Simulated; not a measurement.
# Zero-point energy, heat capacity and entropy of hcp zirconium at 150 K from a 2×2×2 phonon mesh

A supercell of eight primitive cells is about the cheapest in which the lattice vibrations of hexagonal close-packed zirconium can be computed. It gives the frequencies at the zone centre and at a few zone-boundary points, and nothing between them. Anyone who compares the free energies of metal phases wants to know whether that is enough. The first attempt below contains an error in the averaging, which is found and corrected before the other quantities are worked out.

## From the Brillouin zone to eight points

In a harmonic crystal every mode is an independent oscillator, and each thermodynamic function is an average over the Brillouin zone of a function of $\omega$. The first approximation is harmonicity at fixed volume. The second replaces the zone integral by a mesh:

$$F=\frac{1}{N_q n}\sum_{\mathbf q} w_{\mathbf q}\sum_{s=1}^{3n} f(\omega_{\mathbf q s}),\qquad N_q=8 .$$

Here $F$ is counted per atom, $n$ is the number of atoms in the cell, and the outer sum runs over symmetry-distinct points with weights $w_{\mathbf q}$. The eight points are those whose waves fit into the 2×2×2 supercell.

With $x=\hbar\omega/k_BT$, one mode contributes

$$\frac{\hbar\omega}{2},\qquad \frac{C}{k_B}=\frac{x^2e^x}{(e^x-1)^2},\qquad \frac{S}{k_B}=\frac{x}{e^x-1}-\ln(1-e^{-x})$$

to the zero-point energy, the heat capacity and the entropy. For wavenumbers in cm⁻¹ and $T$ in K, $x=1.4388\,\tilde\nu/T$.

The three acoustic modes at $\mathbf q=0$ have zero frequency, but on the mesh they stand for a finite region round the zone centre. As $x\to0$ each adds $k_B$ to the heat capacity. Its entropy tends to $k_B(1-\ln x)$, which diverges and must be left out.

| quantity | symbol | value | unit | origin |
| --- | --- | --- | --- | --- |
| temperature | $T$ | 150 | K | chosen condition |
| atoms in the cell | $n$ | 2 | – | from the cell |

Constants: 0.12398 meV per cm⁻¹; $R$ = 8.3145 J/(mol K).

The computed frequencies are these.

Computed frequencies (cm⁻¹) at the irreducible points of the 2×2×2 mesh; q in units of the reciprocal lattice vectors; no macroscopic field at q = 0, where the three acoustic modes are set to zero (computed: unnamed code, DFT PBEsol, scalar-relativistic, plane waves, PAW; PAW set soft_1):

| q | points in the star | mode 1 | mode 2 | mode 3 | mode 4 | mode 5 | mode 6 |
| --- | --- | --- | --- | --- | --- | --- | --- |
| (0, 0, 0) | 1 | 0 | 0 | 0 | 66.06 | 66.06 | 159.5 |
| (0, 0, 0.5) | 1 | 41.57 | 41.57 | 41.57 | 41.57 | 136.5 | 136.5 |
| (0, 0.5, 0) | 3 | 71.74 | 76.53 | 152.6 | 158.3 | 180.5 | 182.7 |
| (0, 0.5, 0.5) | 3 | 118.8 | 118.8 | 126.7 | 126.7 | 188.3 | 188.3 |

Their sums at each point, without the zero frequencies, follow. They were formed before the frequencies were rounded, so adding the printed values can change the last digit by one.

Sums over the modes of non-zero frequency at each point, with x = 1.4388 ν̃/T (arithmetic):

| points in the star | Σ ν̃ (cm⁻¹) | Σ C/k_B | Σ S/k_B |
| --- | --- | --- | --- |
| 1 | 291.7 | 2.760 | 3.612 |
| 1 | 439.2 | 5.685 | 9.302 |
| 3 | 822.3 | 5.148 | 5.227 |
| 3 | 867.7 | 5.102 | 4.641 |

## Zero-point energy, first attempt

There are four points, each with the modes of two atoms. Averaging over them gives

$$Z=\frac{0.5\times0.12398\times(291.7+439.2+822.3+867.7)}{4\times2}=18.76\ \text{meV per atom}.$$

The supercell offers a check. It holds eight cells of two atoms, hence 16 atoms and 48 modes. The sum above holds 24 modes and divides by 8 atoms, so it does not describe this supercell. The units and the number of modes per atom are right, which is why neither gives the error away.

The fault lies in the weights. Each listed point stands for all the points of its star. The zone centre is one point of eight, yet it was given a quarter of the total weight, as much as a star of three. The two single points have the lowest sums, so the result came out too low. With the weights 1, 1, 3 and 3,

$$Z=\frac{0.5\times0.12398\times(291.7+439.2+3\times822.3+3\times867.7)}{8\times2}=22.47\ \text{meV per atom}.$$

## Heat capacity and entropy

With the zero-frequency modes dropped, the heat capacity per mole of atoms is

$$C'=\frac{8.3145\times(2.760+5.685+3\times5.148+3\times5.102)}{8\times2}=20.37\ \text{J/(mol K)}.$$

Counting the three acoustic modes as classical gives

$$C_V=C'+\frac{3R}{8n}=20.37+\frac{3\times8.3145}{8\times2}=21.93\ \text{J/(mol K)}.$$

For the entropy, the 45 modes that remain are scaled up to 48, which gives each missing mode the average entropy of the others:

$$S=\frac{8.3145\times(3.612+9.302+3\times5.227+3\times4.641)}{8\times2}\times\frac{48}{45}=23.57\ \text{J/(mol K)}.$$

## Against a dense mesh

The reference is a sum over a dense mesh, interpolated from linear-response phonons on a 6×6×4 mesh at the same level of theory. It is harmonic too, so the comparison tests the sampling and not the frequencies. Starting structures of one or more of the runs came from the Crystallography Open Database.

The runs behind the computed values (settings):

| task | program | k mesh | q mesh or supercell | cutoff | occupations | volume an atom (Å³) | gap on the mesh (eV) |
| --- | --- | --- | --- | --- | --- | --- | --- |
| phonons by linear response | unnamed code | 18×18×12 | 6×6×4 | 420 eV | methfessel-paxton 0.2 eV | 22.468 | none |

| quantity | estimate | reference | unit | estimate less reference |
| --- | --- | --- | --- | --- |
| zero-point energy, against the sum over a dense mesh interpolated from the 6×6×4 mesh | 22.47 | 23.42 (a) | meV | −0.95 (−4.1 %) |
| heat capacity without the zero-frequency modes, against the sum over a dense mesh interpolated from the 6×6×4 mesh | 20.37 | 21.91 (a) | J/(mol K) | −1.5 (−7.0 %) |
| heat capacity with them, against the sum over a dense mesh interpolated from the 6×6×4 mesh | 21.93 | 21.91 (a) | J/(mol K) | +0.020 (+0.1 %) |
| entropy, against the sum over a dense mesh interpolated from the 6×6×4 mesh | 23.57 | 23.46 (a) | J/(mol K) | +0.11 (+0.5 %) |

(a) Full calculation: unnamed code, DFT PBEsol, scalar-relativistic, plane waves, PAW; PAW set soft_1.

**The heat capacity** agrees once the acoustic modes are counted; dropping them costs 7.0 %. There is a reason to trust this agreement. For small $x$, $C/k_B=1-x^2/12+\dots$, so the leading quantum correction needs only the mean of $\omega^2$. At each $\mathbf q$ the sum of $\omega^2$ over the branches is the trace of the dynamical matrix, a Fourier series in the lattice vectors. The mesh average removes every term except the constant one and those belonging to translations of the supercell. Only forces between an atom and its own supercell images can therefore spoil this correction.

**The zero-point energy** is 0.95 meV too low. It depends on $\omega$ itself, which has a cusp at the zone centre where the mesh puts zero. In the full calculation the acoustic modes in the central region average roughly 60 cm⁻¹. Restoring them would add about 0.7 meV. That is not the whole account: the full calculation also shows that the soft modes at (0, 0, 0.5) and the low optical pair at the zone centre lie well below the average of the regions they stand for, which lowers the estimate further. The other six points of the mesh lie on the whole above the average of their regions and give part of this back.

**The entropy** is only 0.5 % too high, but this closeness must rest on cancellation. The scaling gives each missing mode a little under $1\,k_B$, whereas a mode at 60 cm⁻¹ has about $1.6\,k_B$. That alone should leave the estimate low by roughly 1 J/(mol K). The soft modes at (0, 0, 0.5) act the other way: in the full calculation the frequencies rise quickly around that point, so the mesh gives too much weight to its high entropy.

At 150 K, then, the small mesh is reliable for the heat capacity, about 4 % low for the zero-point energy, and good for the entropy partly by luck. It fails at low temperature: the three classical modes keep $C_V$ at $3R/(8n)$ as $T\to0$, where the lattice part should vanish as $T^3$.

## What limits the accuracy

For the zero-point energy, the limiting input of the sampling is the zero assigned to the central region. That region fills a fraction $1/N_q$ of the zone, and its mean acoustic frequency falls as $N_q^{-1/3}$. The lost energy therefore falls as $N_q^{-4/3}$, or sixteenfold when the mesh spacing is halved in all directions.

For real zirconium the frequencies themselves limit the heat capacity and the entropy. An error of about 5 % is ordinary for a semilocal functional, and soft modes can be worse; hcp zirconium has such a mode in the low transverse optical vibration at the zone centre, linked to the transformation to the body-centred cubic phase. If all frequencies rise by 5 %, $Z$ rises by 5 %. The shortfall of $C_V$ below $3R$, about 3 J/(mol K), grows roughly as $\omega^2$, so $C_V$ drops by about 0.3 J/(mol K). Since $S$ depends only on $\omega/T$, a relative rise $\delta$ of all frequencies changes it by $-C_V\delta$, here about −1 J/(mol K). Both shifts are much larger than the corresponding differences from the dense mesh. The conduction electrons add a further contribution to the heat capacity and entropy of the metal, which a phonon sum does not contain.

Wall times in the study that this comes from, which may hold more runs than are used here (PBEsol, Zr, 2 atoms, cutoff 420 eV), all on 4 threads of Intel Xeon at 2.50GHz (Skylake/Cascade Lake), shared host:

| run | k-mesh | q-mesh | runs | wall time |
| --- | --- | --- | --- | --- |
| cell relaxation | 18×18×10 | – | 2 | 16 to 26 s each |
| DFPT phonons | 18×18×12 | 6×6×4 | 1 | 54 min |
